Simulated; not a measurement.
# EuSi2Rh2: parallel and opposed starts

Aim: find out whether EuSi2Rh2 carries moments, and which collinear order costs least.

Calculated with an electronic-structure code; PBE with U = 6 eV on Eu f; plane-wave spin-polarised DFT, collinear, PAW, self-consistent single point; PAW set soft_1.

## 1. Set-up

Symmetry: I4/mmm, No. 139, tetragonal system. Conventional cell: a = 4.097 Å, b = 4.097 Å, c = 10.237 Å, α = 90.00°, β = 90.00°, γ = 90.00°. Eu has 10 Si at 3.19 to 3.79 Å and 8 Rh at 3.28 Å nearest. Nearest to Si lie 4 Rh at 2.39 Å and 5 Si at 2.66 to 3.80 Å and 5 Eu at 3.19 to 3.79 Å. Nearest to Rh lie 4 Si at 2.39 Å and 4 Rh at 2.90 Å and 4 Eu at 3.28 Å. Farther neighbours are not listed.

## 2. Start 1: ferro +

The first start has every moment pointing the same way.

File input.yaml:

```yaml
crystal:
  lattice:
    - [-2.0487436857, 2.0487436857, 5.1187180252]
    - [2.0487436857, -2.0487436857, 5.1187180252]
    - [2.0487436857, 2.0487436857, -5.1187180252]
  atoms:
    - { symbol: Eu, position: [0.0, 0.0, 0.0], spin: 7.0 }
    - { symbol: Si, position: [0.62977701, 0.62977701, 0.0] }
    - { symbol: Si, position: [0.37022299, 0.37022299, 0.0] }
    - { symbol: Rh, position: [0.75, 0.25, 0.5] }
    - { symbol: Rh, position: [0.25, 0.75, 0.5] }
magnetization:
  spin_polarized: true
kpoints:
  mp_grid: { grid: [10, 10, 10] }
hamiltonian:
  xc: pbe
  hubbard:
    sites: [{ species: Eu, l: f, u_eff: 6.0 }]
    projectors: ortho-atomic
  pseudopotentials: { kind: paw, paw: { folder: soft_1 } }
scf:
  occupations: { method: fermi_dirac, width: 0.05 }
  lower_state_search: "off"
checkpoint:
  write: ground.run
  compress: false
  write_wavefunctions: false
  write_every: 100000
```

Launch:

```bash
dft run input.yaml --threads 4 --pin off --max-ram 8192MiB --backend cpu --events-out ev --progress --plain --runs-dir out
```

Numbers of over 12 decimals in the logs are rounded to 6 here.

The log of the run:

```text
basis.fft_grid_basis auto: the FFT boxes are laid along the combinations [[1, 0, 1], [0, 1, 1], [0, 0, 1]] of the cell's own vectors, 4.097, 4.097 and 5.882 Å long. The dense box has 30×30×40 points. Along the cell's own vectors, as sized, it would have 40×40×40, 1.78 times as many. Of the 16 symmetry operations that the crystal satisfies within crystal.symmetry.tolerance (time reversal apart; of a slab, those that k [...]
Engine: dft, aarch64-unknown-linux-gnu
Pseudopotentials: kind: paw
Pseudopotential: Eu, paw, valence charge 17, recommended cutoff 420 eV (normal), soft_1/Eu.paw
Pseudopotential: Si, paw, valence charge 4, recommended cutoff 420 eV (normal), soft_1/Si.paw
Pseudopotential: Rh, paw, valence charge 17, recommended cutoff 420 eV (normal), soft_1/Rh.paw
Functional definition: PBE
  parameter kappa = 0.804
  parameter beta = 0.066725
  exchange = pbe_x(kappa = kappa, mu = beta*pi^2/3)
  correlation = pbe_c(beta = beta)
Crystal: 5 atoms, lattice volume = 85.940 Å³
Basis set: ecut = 420 eV, 1677 PW (Γ), FFT grids on a1+a3, a2+a3, a3
Bands: 40, of which v1, the nominal top of the filled ones, is band 30 counted from 1 (29 counted from 0)
Symmetry: 16 space group operations
Space group: I4/mmm (ITA 139), of the structure as read, at distance tolerance 4.4e-5 Å
Magnetic group: BNS 139.531 (UNI 1191), of the structure as read, at distance tolerance 4.4e-5 Å
k-points: 102 of 1000
Non-local potential: Eu, projectors of the file, l = 0: 3, l = 1: 2, l = 2: 2, l = 3: 3
Non-local potential: Si, projectors of the file, l = 0: 2, l = 1: 2, l = 2: 1
Non-local potential: Rh, projectors of the file, l = 0: 3, l = 1: 2, l = 2: 2, l = 3: 1
PAW form: soft (Blöchl's): semilocal exchange-correlation on the pseudo side does not see the compensation charge
PAW one-centre angular grid: Eu, 590 points (default); XC on 64 Gauss nodes
PAW one-centre angular grid: Si, 110 points (default); XC on 64 Gauss nodes
PAW one-centre angular grid: Rh, 590 points (default); XC on 64 Gauss nodes
Initial density: superposition of atomic densities (chi_scale 0.1, normalization cell)
Starting moments: Σ|m| = 7 μB on 1 of 5 sites
Initial wavefunctions: pseudopotential atomic-orbital guess
Functional: x = pbe(κ = 0.804, μ = 0.219515), c = pbe(β = 0.066725)
SCF iter   1: F=—  HF=-22848.554661 eV  |F-HF|=—  |Δ(HF+E_count)|=         —  Δρ=2.02e-1 (↑2.02e-1 ↓1.54e-1)  dr2=1.27e1  dr2_m=2.30e1  M=7.387 μB ∫|m|=7.639 μB  β_m=1.00  ethr=3.10e-3  ⟨swp⟩=6.9  Hψ=33281  notcnv=0  defer=7
preconditioner: auto → Kerker (q_TF=auto, 2.563 Å⁻¹)  [metal: Δε(μ)=0.012 eV  Ē_g=9.690 eV  σ=0.050 eV  W_gap=0.06  n_scr=32 (ndim 8)  ℏωp=25.6 eV  f_vac=0.000  D(μ)=1.77/eV (n_scr^D=10)]
spin=Collinear: Kerker preconditioning applied to the charge; magnetization (m = ρ↑ − ρ↓) channel mixes plain (no charge-response kernel on spin).
SCF iter   2: F=—  HF=-22841.475162 eV  |F-HF|=—  |Δ(HF+E_count)|=    7.08e0  Δρ=3.67e-2 (↑3.67e-2 ↓2.26e-2)  dr2=1.49e0  dr2_m=3.59e-1  M=7.192 μB ∫|m|=7.371 μB  β_m=1.00  ethr=3.10e-3  ⟨swp⟩=3.5  Hψ=19556  notcnv=0  defer=688
SCF iter   3: F=—  HF=-22843.525144 eV  |F-HF|=—  |Δ(HF+E_count)|=    2.05e0  Δρ=1.34e-2 (↑1.34e-2 ↓9.21e-3)  dr2=3.44e-1  dr2_m=1.30e-2  M=7.130 μB ∫|m|=7.255 μB  β_m=1.00  ethr=2.53e-3  ⟨swp⟩=3.6  Hψ=14163  notcnv=0  defer=676
SCF iter   4: F=—  HF=-22845.994961 eV  |F-HF|=—  |Δ(HF+E_count)|=    2.47e0  Δρ=7.40e-3 (↑7.40e-3 ↓3.35e-3)  dr2=3.03e-2  dr2_m=1.55e-2  M=7.088 μB ∫|m|=7.190 μB  β_m=0.30  ethr=5.83e-4  ⟨swp⟩=3.5  Hψ=16177  notcnv=0  defer=579
SCF iter   5: F=—  HF=-22847.572185 eV  |F-HF|=—  |Δ(HF+E_count)|=    1.58e0  Δρ=4.38e-3 (↑3.03e-3 ↓4.38e-3)  dr2=1.31e-2  dr2_m=7.98e-3  M=7.093 μB ∫|m|=7.195 μB  β_m=1.00  ethr=5.14e-5  ⟨swp⟩=2.6  Hψ=15987  notcnv=0  defer=578
SCF iter   6: F=—  HF=-22848.244099 eV  |F-HF|=—  |Δ(HF+E_count)|=   6.72e-1  Δρ=5.60e-3 (↑5.60e-3 ↓1.56e-3)  dr2=2.17e-2  dr2_m=8.00e-3  M=7.072 μB ∫|m|=7.163 μB  β_m=0.30  ethr=2.21e-5  ⟨swp⟩=2.7  Hψ=14307  notcnv=0  defer=578
SCF iter   7: F=—  HF=-22848.587251 eV  |F-HF|=—  |Δ(HF+E_count)|=   3.43e-1  Δρ=3.31e-3 (↑3.31e-3 ↓1.48e-3)  dr2=5.36e-3  dr2_m=4.25e-3  M=7.075 μB ∫|m|=7.168 μB  β_m=0.30  ethr=2.21e-5  ⟨swp⟩=2.2  Hψ=14388  notcnv=0  defer=577
SCF iter   8: F=—  HF=-22848.729241 eV  |F-HF|=—  |Δ(HF+E_count)|=   1.42e-1  Δρ=1.62e-3 (↑6.27e-4 ↓1.62e-3)  dr2=8.26e-4  dr2_m=8.82e-4  M=7.084 μB ∫|m|=7.178 μB  β_m=1.00  ethr=9.08e-6  ⟨swp⟩=2.5  Hψ=14678  notcnv=0  defer=574
SCF iter   9: F=—  HF=-22848.808791 eV  |F-HF|=—  |Δ(HF+E_count)|=   7.96e-2  Δρ=9.42e-4 (↑9.42e-4 ↓5.72e-4)  dr2=1.38e-3  dr2_m=6.74e-5  M=7.086 μB ∫|m|=7.180 μB  β_m=1.00  ethr=1.40e-6  ⟨swp⟩=2.5  Hψ=12865  notcnv=0  defer=574
SCF iter  10: F=—  HF=-22848.838251 eV  |F-HF|=—  |Δ(HF+E_count)|=   2.95e-2  Δρ=3.98e-4 (↑3.98e-4 ↓2.04e-4)  dr2=2.80e-5  dr2_m=7.08e-5  M=7.082 μB ∫|m|=7.175 μB  β_m=0.30  ethr=1.40e-6  ⟨swp⟩=2.1  Hψ=13142  notcnv=0  defer=572
SCF iter  11: F=—  HF=-22848.852065 eV  |F-HF|=—  |Δ(HF+E_count)|=   1.38e-2  Δρ=2.45e-4 (↑1.06e-4 ↓2.45e-4)  dr2=3.04e-5  dr2_m=2.17e-5  M=7.083 μB ∫|m|=7.176 μB  β_m=1.00  ethr=4.74e-8  ⟨swp⟩=2.9  Hψ=13726  notcnv=0  defer=572
SCF iter  12: F=—  HF=-22848.859609 eV  |F-HF|=—  |Δ(HF+E_count)|=   7.54e-3  Δρ=1.38e-4 (↑1.38e-4 ↓1.13e-4)  dr2=5.05e-5  dr2_m=1.10e-6  M=7.083 μB ∫|m|=7.176 μB  β_m=0.30  ethr=4.74e-8  ⟨swp⟩=2.5  Hψ=12645  notcnv=0  defer=573
Mixer restart at iter 12: flushing history
spin-set hold released at iteration 12 (settled: charge residual and site-moment steps within their bounds): the magnetisation degrees of freedom join the quasi-Newton model from the next iteration; the mixer history was flushed
SCF iter  13: F=—  HF=-22848.862892 eV  |F-HF|=—  |Δ(HF+E_count)|=   3.28e-3  Δρ=1.33e-4 (↑4.65e-5 ↓1.33e-4)  dr2=1.77e-5  dr2_m=4.05e-6  M=7.083 μB ∫|m|=7.175 μB  β_m=0.63  ethr=4.74e-8  ⟨swp⟩=2.0  Hψ=11794  notcnv=0  defer=573
SCF iter  14: F=—  HF=-22848.866241 eV  |F-HF|=—  |Δ(HF+E_count)|=   3.35e-3  Δρ=8.37e-5 (↑8.37e-5 ↓7.30e-5)  dr2=8.17e-7  dr2_m=4.70e-6  M=7.082 μB ∫|m|=7.174 μB  β_m=0.80  ethr=3.01e-8  ⟨swp⟩=3.0  Hψ=14275  notcnv=0  defer=573
SCF iter  15: F=—  HF=-22848.866252 eV  |F-HF|=—  |Δ(HF+E_count)|=   1.03e-5  Δρ=1.14e-4 (↑1.14e-4 ↓2.04e-5)  dr2=1.13e-5  dr2_m=2.79e-6  M=7.082 μB ∫|m|=7.173 μB  β_m=0.80  ethr=1.38e-9  ⟨swp⟩=3.0  Hψ=16860  notcnv=0  defer=573
SCF iter  16: F=—  HF=-22848.866250 eV  |F-HF|=—  |Δ(HF+E_count)|=   1.95e-6  Δρ=3.25e-5 (↑3.25e-5 ↓8.82e-6)  dr2=1.05e-6  dr2_m=1.68e-7  M=7.083 μB ∫|m|=7.174 μB  β_m=0.68  ethr=1.38e-9  ⟨swp⟩=2.7  Hψ=14179  notcnv=0  defer=572
SCF iter  17: F=—  HF=-22848.866249 eV  |F-HF|=—  |Δ(HF+E_count)|=   6.11e-7  Δρ=9.67e-6 (↑9.67e-6 ↓5.55e-6)  dr2=1.54e-7  dr2_m=1.38e-8  M=7.082 μB ∫|m|=7.174 μB  β_m=0.78  ethr=1.38e-9  ⟨swp⟩=2.0  Hψ=10494  notcnv=0  defer=572
SCF iter  18: F=-22848.866249 eV  HF=-22848.866249 eV  |F-HF|=7.81e-9  |Δ(HF+E_count)|=   2.70e-8  Δρ=4.38e-6 (↑4.38e-6 ↓1.25e-6)  dr2=1.35e-8  dr2_m=3.99e-9  M=7.082 μB ∫|m|=7.174 μB  ethr=1.69e-10  ⟨swp⟩=11.9  Hψ=33469  notcnv=0
SCF 1 converged in 18 iterations: F = -22848.866249 eV  dr2 = 1.35e-8
  greatest PAW one-centre occupation: 1.000 electrons in one spin orbital (limit 2), on the Eu atom at site 0 (counted from 0), in its partial waves of l = 0
SCF converged after 18 iterations
Magnetization: 7.0824 μB (33.0412 up, 25.9588 down)
Absolute magnetization: 7.1742 μB (∫|ρ↑−ρ↓|, with the PAW one-centre terms)
Spin contamination: 0.0429 ħ² per cell (⟨S²⟩ above its minimum at these occupations)
Per-site moments (μB) at R_I (Å): [(6.876700, 1.314823), (-0.00492776, 0.985880), (-0.00492776, 0.985880), (-0.010532, 0.985880), (-0.010532, 0.985880)]
Free energy (F): -22848.866249 eV
Harris-Foulkes:  -22848.866249 eV  (|F-HF|=7.81e-9)
Internal energy: -22848.852783 eV  (E = F + TS)
E sigma→0 (E₀):  -22848.859516 eV
Entropy (-TS):   -0.013466 eV (-2.693 meV/atom)
Fermi energy:    14.939080 eV
--- Per-component energies (eV) ---
  E_band       = -295.029343
  E_kinetic    = 1459.569921
  E_local      = -6499.195601  (includes V_loc(G=0)·N_el)
  E_nonlocal   = 1317.125908
  E_hartree    = 2579.296778
  E_xc         = -668.203242
  E_vxc        = -779.938403  (∫ρ·V_xc dr)
  E_hubbard    = 0.314134  (on-site DFT+U / exact-exchange correction)
  E_vhub       = -20.136947  (the Hubbard potential's part of the band-sum identity)
  E_paw        = -14696.978588  (= ΣΔE_a)
  E_vpaw       = -931.039362  (= ΣTr[D̂ρ^β])
  E_aug_tail   = 0.000518  (compensation charges beyond the density's cutoff)
  E_ewald      = -6340.782610
  E_smearing   = -0.013466  (= −TS)
  E_closure    = 0.000000  (closes the sum)
  Σ components = -22848.866249   (vs F -22848.866249, Δ=0.00e0)
Occupation matrices written to <dir>
```

Run time: 23 s. Hardware: 4 threads of Arm Neoverse V1, shared host; peak memory 0.85 GiB; 85 s of CPU time.

Site moment by atom:

```tsv
atom	site moment (μB)
Eu1	6.88
Si2	0.00
Si3	0.00
Rh4	-0.01
Rh5	-0.01
```

The run ends ferromagnetic, with moments up to 6.88 μB.

## 3. Start 2: antiferro q=(0,0,1/2) +−

Wavevectors q are in fractions of the reciprocal vectors of the first cell as typed.

Opposed moments come next; the k mesh has the same density, so that energies compare.

The cell is doubled to 10 atoms to hold this order.

input.yaml, the sections that differ from step 2:

```yaml
crystal:
  lattice:
    - [-2.0487436857, 2.0487436857, 5.1187180252]
    - [2.0487436857, -2.0487436857, 5.1187180252]
    - [4.0974873714, 4.0974873714, -10.2374360504]
  atoms:
    - { symbol: Eu, position: [0.0, 0.0, 0.0], spin: 7.0 }
    - { symbol: Eu, position: [0.0, 0.0, 0.5], spin: -7.0 }
    - { symbol: Si, position: [0.62977701, 0.62977701, 0.0] }
    - { symbol: Si, position: [0.62977701, 0.62977701, 0.5] }
    - { symbol: Si, position: [0.37022299, 0.37022299, 0.0] }
    - { symbol: Si, position: [0.37022299, 0.37022299, 0.5] }
    - { symbol: Rh, position: [0.75, 0.25, 0.25] }
    - { symbol: Rh, position: [0.75, 0.25, 0.75] }
    - { symbol: Rh, position: [0.25, 0.75, 0.25] }
    - { symbol: Rh, position: [0.25, 0.75, 0.75] }
kpoints:
  mp_grid: { grid: [10, 10, 5] }
# magnetization, hamiltonian, scf, checkpoint: as in step 2
```

The log of the run:

```text
[...]
Crystal: 10 atoms, lattice volume = 171.880 Å³
Basis set: ecut = 420 eV, 3375 PW (Γ), FFT grids on a1+a2+a3, a2, −a1+a2
Bands: 80, of which v1, the nominal top of the filled ones, is band 59 counted from 1 (58 counted from 0)
Symmetry: 8 space group operations
[...]
k-points: 93 of 500
[...]
Starting moments: Σ|m| = 14 μB on 2 of 10 sites
Starting magnetic order: antiferromagnet; a translation exchanges its spin sublattices: spin-degenerate at every k-point
[...]
SCF iter   1: F=—  HF=-45697.160728 eV  |F-HF|=—  |Δ(HF+E_count)|=         —  Δρ=1.80e-1 (↑1.80e-1 ↓1.80e-1)  dr2=2.57e1  dr2_m=4.61e1  M=0.000 μB ∫|m|=14.936 μB  β_m=1.00  ethr=3.10e-3  ⟨swp⟩=6.5  Hψ=30710  notcnv=0  defer=93
[...]
SCF iter   5: F=—  HF=-45695.148012 eV  |F-HF|=—  |Δ(HF+E_count)|=    3.41e0  Δρ=4.07e-3 (↑4.07e-3 ↓4.07e-3)  dr2=2.17e-2  dr2_m=2.04e-2  M=0.000 μB ∫|m|=14.292 μB  β_m=0.30  ethr=7.40e-5  ⟨swp⟩=2.7  Hψ=13776  notcnv=0  defer=1057
[...]
spin-set hold released at iteration 5 (site moments contracting): the magnetisation degrees of freedom join the quasi-Newton model from the next iteration; the mixer history was flushed
SCF iter   6: F=—  HF=-45696.295200 eV  |F-HF|=—  |Δ(HF+E_count)|=    1.15e0  Δρ=3.75e-3 (↑3.75e-3 ↓3.75e-3)  dr2=1.52e-2  dr2_m=1.88e-2  M=0.000 μB ∫|m|=14.284 μB  β_m=0.64  ethr=1.83e-5  ⟨swp⟩=2.8  Hψ=11698  notcnv=0  defer=1057
[...]
SCF iter  14: F=-45697.729712 eV  HF=-45697.729712 eV  |F-HF|=3.99e-9  |Δ(HF+E_count)|=   1.24e-7  Δρ=1.41e-6 (↑1.41e-6 ↓1.41e-6)  dr2=1.12e-8  dr2_m=1.32e-9  M=0.000 μB ∫|m|=14.272 μB  ethr=8.47e-11  ⟨swp⟩=14.7  Hψ=43221  notcnv=0
SCF 1 converged in 14 iterations: F = -45697.729712 eV  dr2 = 1.12e-8
[...]
SCF converged after 14 iterations
Magnetization: 0.0000 μB (59.0000 up, 59.0000 down)
Absolute magnetization: 14.2835 μB (∫|ρ↑−ρ↓|, with the PAW one-centre terms)
[...]
Per-site moments (μB) at R_I (Å): [(6.869343, 1.314823), (-6.869343, 1.314823), (-0.00254679, 0.985880), (0.00254679, 0.985880), (-0.00254679, 0.985880), (0.00254679, 0.985880), (-2.2398361445236653e-16, 0.985880), (1.1896684476605594e-16, 0.985880), (1.6537587827799656e-16, 0.985880), (-1.397716376112174e-16, 0.985880)]
Free energy (F): -45697.729712 eV
[...]
Internal energy: -45697.701787 eV  (E = F + TS)
E sigma→0 (E₀):  -45697.715749 eV
Entropy (-TS):   -0.027926 eV (-2.793 meV/atom)
Fermi energy:    14.935937 eV
[...]
Occupation matrices written to <dir>
```

It took 41 s on 4 threads; peak memory 2.1 GiB.

Site moment by atom:

```tsv
atom	site moment (μB)
Eu1	6.87
Eu2	-6.87
Si3	0.00
Si4	0.00
Si5	0.00
Si6	0.00
Rh7	0.00
Rh8	0.00
Rh9	0.00
Rh10	0.00
```

The run ends antiferromagnetic, with moments up to 6.87 μB, 0.279 meV an atom above the first run in free energy.

(Part 1 of 2 ends here.)

[Logs and program files are shortened in this print: banners, set-up blocks, solver, clock and traceback lines can be left out without a mark of their own.]

[Logs are printed without paths, hosts, clocks, repeated set-up lines and the standing remarks that a program may print on its own settings, such as how far it seeks lower states.]

[Hosts, paths, dates, database ids (printed as entryN), source tags and the programs' standing remarks are cut or masked in the printed files.]

[Where a cell is said to come from a database of computed structures, the database is the Materials Project.]
